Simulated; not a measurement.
# Charge state 0 of H_i (bond centre, by Cl) in AgCl (Fm-3m), part 2 of 2

How does the lattice of AgCl (Fm-3m) respond to H_i (bond centre, by Cl) at charge 0, and which states lie at the filling edge? The model is a cell of 54 host atoms with 1 H put in.

Plane-wave PAW DFT, r2SCAN; relaxation and single points of a defect supercell.

So far: The starting structure; Relaxing the atoms, r2SCAN.

**3. Single point**

Level of this step: plane-wave PAW DFT, r2SCAN; single point of a neutral defect supercell on the structure relaxed with r2SCAN; PAW set soft_1.

Defect states can disperse in a cell of this size, so the energy is taken again at a 2×2×2 shifted mesh, on the relaxed structure. This run also reports how far each state near the gap is spread, and the spin density at the nuclei.

The sampling is now a 2×2×2 shifted mesh.

Input file q0_M1.point/input.yaml:

```yaml
crystal:
  checkpoint: "../q0_M1.relax.run"
  host: checkpoint
basis:
  ecutwfc: 500
  xc_grid: 2
hamiltonian:
  xc: r2scan
  pseudopotentials: { kind: paw, paw: { folder: soft_1 } }
kpoints:
  mp_grid: { grid: [2, 2, 2], shift: [0.5, 0.5, 0.5] }
magnetization:
  spin_polarized: true
  initial_magnetization: 1
  spin_locking: { lock_magnetization: hard }
scf:
  occupations: { method: fermi_dirac, width: 0.01 }
  max_iter: 60
output:
  forces: true
  eigenvalues: true
  charged_corrections:
    epsilon: 5.33
    static_epsilon: 16.41
    defect_position: [0.416667, 0.583333, 0.583333]
  eigenstates: { localisation: true }
  populations: true
  efg: {}
checkpoint:
  read: "../q0_M1.relax.run"
  write: "../q0_M1.point.run"
  compress: false
  write_wavefunctions: false
  write_every: 100000
```

Launch:

```sh
$ dft run input.yaml --threads 4 --pin off --max-ram 15073MiB --backend cpu --events-out ev --progress --plain --runs-dir out
```

Numbers of over 12 decimals in the logs are rounded to 6 here.

What it wrote:

```text
[...]
crystal.checkpoint: the structure is that of <dir>, a `relax` run, at its step 10: its result, under r2scan at a charge of 0 e; 55 atoms read, 0 with a starting moment; crystal.structure_sha256 for this input is
Ag: output.efg is read without spin–orbit coupling, which moves field gradients at and beside such atoms by some per cent and up to a factor of two; PAW files take it under magnetization.noncollinear and magnetization.spin_orbit
[...]
Crystal: 55 atoms, lattice volume = 1151.026 Å³
Basis set: ecut = 500 eV, 29123 PW (Γ), exchange–correlation on 180×180×180 points (8 copies of the dense FFT grid, shifted against one another)
Bands: 423, of which v1, the nominal top of the filled ones, is band 352 counted from 1 (351 counted from 0)
Symmetry: 1 space group operations
[...]
k-points: 4 of 8 (time reversal used)
[...]
Stability of the state it starts from, as read at its close in the collinear treatment: not read, because the mixer in use, unlike msr1, does not test its closes by its own steps (another_mixer); its run was given moments
Starting moments: Σ|m| = 1 μB on 55 of 55 sites; this step starts from the density that it was given
[...]
SCF iter  11: F=-234611.644312 eV  HF=-234611.644312 eV  |F-HF|=6.84e-9  |Δ(HF+E_count)|=   1.22e-8  Δρ=6.46e-7 (↑6.42e-7 ↓6.46e-7)  dr2=1.40e-8  dr2_τ=1.79e-10  dr2_m=1.98e-10  M=1.000 μB ∫|m|=1.097 μB  ethr=4.48e-12  ⟨swp⟩=3.6  Hψ=8833  notcnv=0
SCF 1 converged in 11 iterations: F = -234611.644312 eV  dr2 = 1.40e-8
[...]
this state was not tested for a lower state beside it, because the mixer in use, unlike msr1, does not test its closes by its own steps (another_mixer; see scf.mixing.algorithm and scf.lower_state_search)
SCF converged after 11 iterations
Magnetization: 1.0000 μB (352.0000 up, 351.0000 down)
Absolute magnetization: 1.1242 μB (∫|ρ↑−ρ↓|, with the PAW one-centre terms)
[...]
Per-site moments (μB) at R_I (Å): [(-0.000517836, 1.103516), (0.00205972, 1.140055), (0.00710144, 1.118547), [... 52 left out ...]
Free energy (F): -234611.644312 eV
[...]
Internal energy: -234611.644312 eV  (E = F + TS)
E sigma→0 (E₀):  -234611.644312 eV
Fermi energy:    8.921428 (↑ 9.207572, ↓ 8.439461) eV
[...]
--- Forces (eV/Å), atoms counted from 1 ---
  atom   1  Ag     0.00453775     0.00214412     0.00218081
  atom   2  Cl     0.00035302     0.00360665     0.00363965
  [... 9 atoms left out ...]
  atom  12  Cl    -0.00381852    -0.00286024    -0.03645205
  [... 15 atoms left out ...]
  atom  28  Cl    -0.08441204    -0.00875760    -0.00855855
  atom  29  Ag     0.00543570    -0.00119720     0.01537139
  atom  30  Cl     0.00673514     0.02689390     0.00254955
  [... 2 atoms left out ...]
  atom  33  Ag     0.00533785     0.01543090    -0.00103723
  atom  34  Cl     0.00659848     0.00247447     0.02719334
  atom  35  Ag     0.03442362     0.01268443     0.01283396
  [... 11 atoms left out ...]
  atom  47  Ag     0.00614069    -0.00469687     0.00087983
  [... 3 atoms left out ...]
  atom  51  Ag     0.00609645     0.00074151    -0.00471617
  [... 3 atoms left out ...]
  atom  55  H      0.03569530     0.00038728     0.00051929
  max |Σ_I F_I| component: 5.32e-3 eV/Å
--- PAW observables at the nuclei: V_zz in 10²¹ V/m², potentials from the cell's mean, atoms counted from 1 ---
  [... 22 lines on atoms farther from the defect left out ...]
  atom  12  Cl V_zz =    -1.054889   η = 0.9981   by run symmetry: allowed
            electrostatic potential = -1777.310913 V   contact ρ = 24242.915259 e/Å³   contact ρ_s (e/Å³): all electrons +0.576791, valence +0.559126
  [... 30 lines on atoms farther from the defect left out ...]
  atom  28  Cl V_zz =    +5.077686   η = 0.0085   by run symmetry: allowed
[...]
atom  29  Ag V_zz =    +1.551602   η = 0.6369   by run symmetry: allowed
[...]
atom  30  Cl V_zz =    -0.959543   η = 0.8665   by run symmetry: allowed
[...]
atom  33  Ag V_zz =    +1.551478   η = 0.6376   by run symmetry: allowed
[...]
atom  34  Cl V_zz =    -0.957224   η = 0.8752   by run symmetry: allowed
[...]
atom  35  Ag V_zz =    -5.468335   η = 0.0072   by run symmetry: allowed
[...]
atom  47  Ag V_zz =    +1.110985   η = 0.0480   by run symmetry: allowed
[...]
atom  51  Ag V_zz =    +1.108202   η = 0.0479   by run symmetry: allowed
[...]
atom  55  H  V_zz =    +0.777798   η = 0.0003   by run symmetry: allowed
[...]
--- Band table (eV; the first three rows and the last of 8) ---
[...]
[... further k-points left out ...]
--- Löwdin populations: 55 sites ---
  site symbol       q [e]    m [muB]
     0     Ag     18.3937    -0.0006
     1     Cl      7.5290     0.0020
  [... 9 atoms left out ...]
    11     Cl      7.5219     0.0348
  [... 15 atoms left out ...]
    27     Cl      7.4183     0.1097
    28     Ag     18.3944     0.0000
    29     Cl      7.5236     0.0323
  [... 2 atoms left out ...]
    32     Ag     18.3944     0.0000
    33     Cl      7.5236     0.0323
    34     Ag     18.3706     0.2385
  [... 11 atoms left out ...]
    46     Ag     18.3949     0.0000
  [... 3 atoms left out ...]
    50     Ag     18.3949     0.0000
  [... 3 atoms left out ...]
    54      H      1.1349     0.3769
  spilling = 0.002889 (of n_electrons = 703.000000)
```

Wall time 12 min (4 threads of Arm Neoverse V1, shared host); peak memory 11 GiB; 47 min of CPU time.

Under r2SCAN at a 2×2×2 shifted mesh the largest force component on this structure is 0.08 eV/Å.

States next to the filling edge at the first k-point, on the run's own zero (eigenstates.tsv). The participation number counts the atoms that a state is spread over, of 55; bands count from 0.

```
spin  band  energy (eV)  occupation  participation  largest share on  share
down   345        7.530        1.00           41.4              Ag45   0.07
down   346        7.632        1.00           45.2              Ag29   0.03
down   347        7.642        1.00           44.4               Ag9   0.04
down   348        7.649        1.00           41.3              Ag45   0.07
down   349        7.669        1.00           40.4              Ag19   0.04
down   350        7.670        1.00           44.5              Ag21   0.04
down   351        9.200        0.00           14.2              Ag35   0.17
down   352        9.992        0.00           24.2               H55   0.13
down   353       11.264        0.00           48.7               Ag9   0.04
down   354       11.400        0.00           36.9              Ag27   0.06
down   355       11.402        0.00           36.7              Ag41   0.04
  up   346        7.623        1.00           43.4              Ag25   0.03
  up   347        7.632        1.00           46.8              Ag45   0.05
  up   348        7.636        1.00           42.0              Ag23   0.04
  up   349        7.665        1.00           45.4              Ag25   0.03
  up   350        7.667        1.00           39.7              Ag19   0.04
  up   351        8.548        1.00            8.1              Ag35   0.24
  up   352        9.773        0.00           51.2               H55   0.03
  up   353       11.251        0.00           49.3               Ag9   0.04
  up   354       11.392        0.00           37.2              Ag27   0.06
  up   355       11.398        0.00           36.7               Ag5   0.04
  up   356       11.537        0.00           34.1              Ag37   0.08
```

Under r2SCAN at the first k-point of a 2×2×2 shifted mesh, the highest filled state is spin up, spread over 8 of 55 atoms, and the lowest empty one, 0.65 eV above it, is spin down, spread over 14 of 55 atoms.

Löwdin populations of the atoms near the centre, and their excess over far atoms of the same element, which can also hold differences between inequivalent host sites (the log counts sites from 0):

```
atom  distance from the centre (Å)  electrons  excess
 H55                          0.13      1.135       -
Ag35                          1.76     18.371  -0.028
Cl28                          1.84      7.418  -0.110
Ag47                          3.07     18.395  -0.004
Ag51                          3.08     18.395  -0.004
Ag29                          3.08     18.394  -0.004
Ag33                          3.08     18.394  -0.004
Cl30                          3.12      7.524  -0.004
```

The largest moments in the atoms' spheres: H55 0.21, Ag35 0.09, Cl28 0.08, Cl12 0.04, Cl16 0.04, Cl30 0.03 μB.

Contact couplings A = (2/3) μ0 ge μB gN μN ρs / (2S h), for each element's most abundant magnetic isotope:

| atom | isotope | distance from the centre (Å) | contact spin density (e/Å³) | A (MHz) |
| --- | --- | --- | --- | --- |
| H55 | 1H | 0.13 | 0.934 | 619.0 |
| Ag35 | 107Ag | 1.76 | 20.4 | -549.6 |
| Cl28 | 35Cl | 1.84 | 1.63 | 106.1 |
| Ag45 | 107Ag | 4.40 | 2.69 | -72.6 |
| Cl12 | 35Cl | 3.16 | 0.577 | 37.5 |
| Cl16 | 35Cl | 3.16 | 0.576 | 37.4 |
| Cl30 | 35Cl | 3.12 | 0.529 | 34.4 |
| Cl34 | 35Cl | 3.12 | 0.529 | 34.4 |
| Ag7 | 107Ag | 5.72 | 0.614 | -16.5 |
| Ag3 | 107Ag | 5.72 | 0.614 | -16.5 |

From the caveats of place-levels on the r2SCAN run of this state at a 2×2×2 shifted mesh, each cut to its opening words:

- charge 0 (1 μB): its alignment with the host at atomic sites is doubtful: the cell is too small to show whether the defect's potential has decayed: take a larger one
- charge 0 (1 μB): the far atoms show a dipole or second moment of the defect's charge, for which the correction takes or leaves out 0.256 eV: further moments aren't read, and [...]
- charge 0 (1 μB): flagged: stability check not made

**4. Outcome**

| Property | Result |
| --- | --- |
| charge | 0 |
| total moment | 1.00 μB, locked in the input |
| energy gained in the first finished relaxation of this state as set up | 1.51 eV, from the start as set up |
| largest displacement from the places given at the start | 0.45 Å |
| neighbours of H55 | Ag 1.64, Cl 1.96, Cl 3.07, Cl 3.07, Ag 3.09, Ag 3.10, Cl 3.11, Cl 3.11 Å |
| highest filled state at the first k-point | spin up, spread over 8 of 55 atoms |
| lowest empty state at the first k-point | 0.65 eV above it, spin down, spread over 14 of 55 atoms |
| largest moment in an atom's sphere | 0.21 μB on H55 |
| largest contact hyperfine coupling | 619 MHz (1H, H55) |

At charge 0 the cell relaxes by 1.51 eV from its start (a figure that depends in part on that start) in its first finished relaxation; after the last one (r2SCAN) atoms stand up to 0.45 Å from the places given at the start; at the first k-point the highest filled state is spread over 8 of 55 atoms and the lowest empty one lies 0.65 eV above it. place-levels (r2SCAN) holds charge 0 at 1 μB, and puts (+1/0) at 1.43 eV (no change of the lowest state) and (0/−1) at 0.60 eV (no change of the lowest state) above the valence top, with a gap of 1.47 eV. The energy fell by 1.505 eV from the randomly displaced start; against the sites as typed, Cl28 ends farthest off, by 0.45 Å, once the mean shift is taken out. Keep in mind: r2SCAN makes the gap too small and tends to spread out bound carriers; spin–orbit coupling, which can matter with heavy atoms, is left out.

[Logs are printed without paths, hosts, clocks, repeated set-up lines and the standing remarks that a program may print on its own settings, such as how far it seeks lower states.]

[Hosts, paths, dates, database ids (printed as entryN), source tags and the programs' standing remarks are cut or masked in the printed files.]

[A defect's name tells the site on which it was built; relaxed atoms can leave that site.]

[For some hosts the program warned that the k-mesh of the response run may be too coarse for force constants and the static dielectric constant; such warnings are not shown here.]
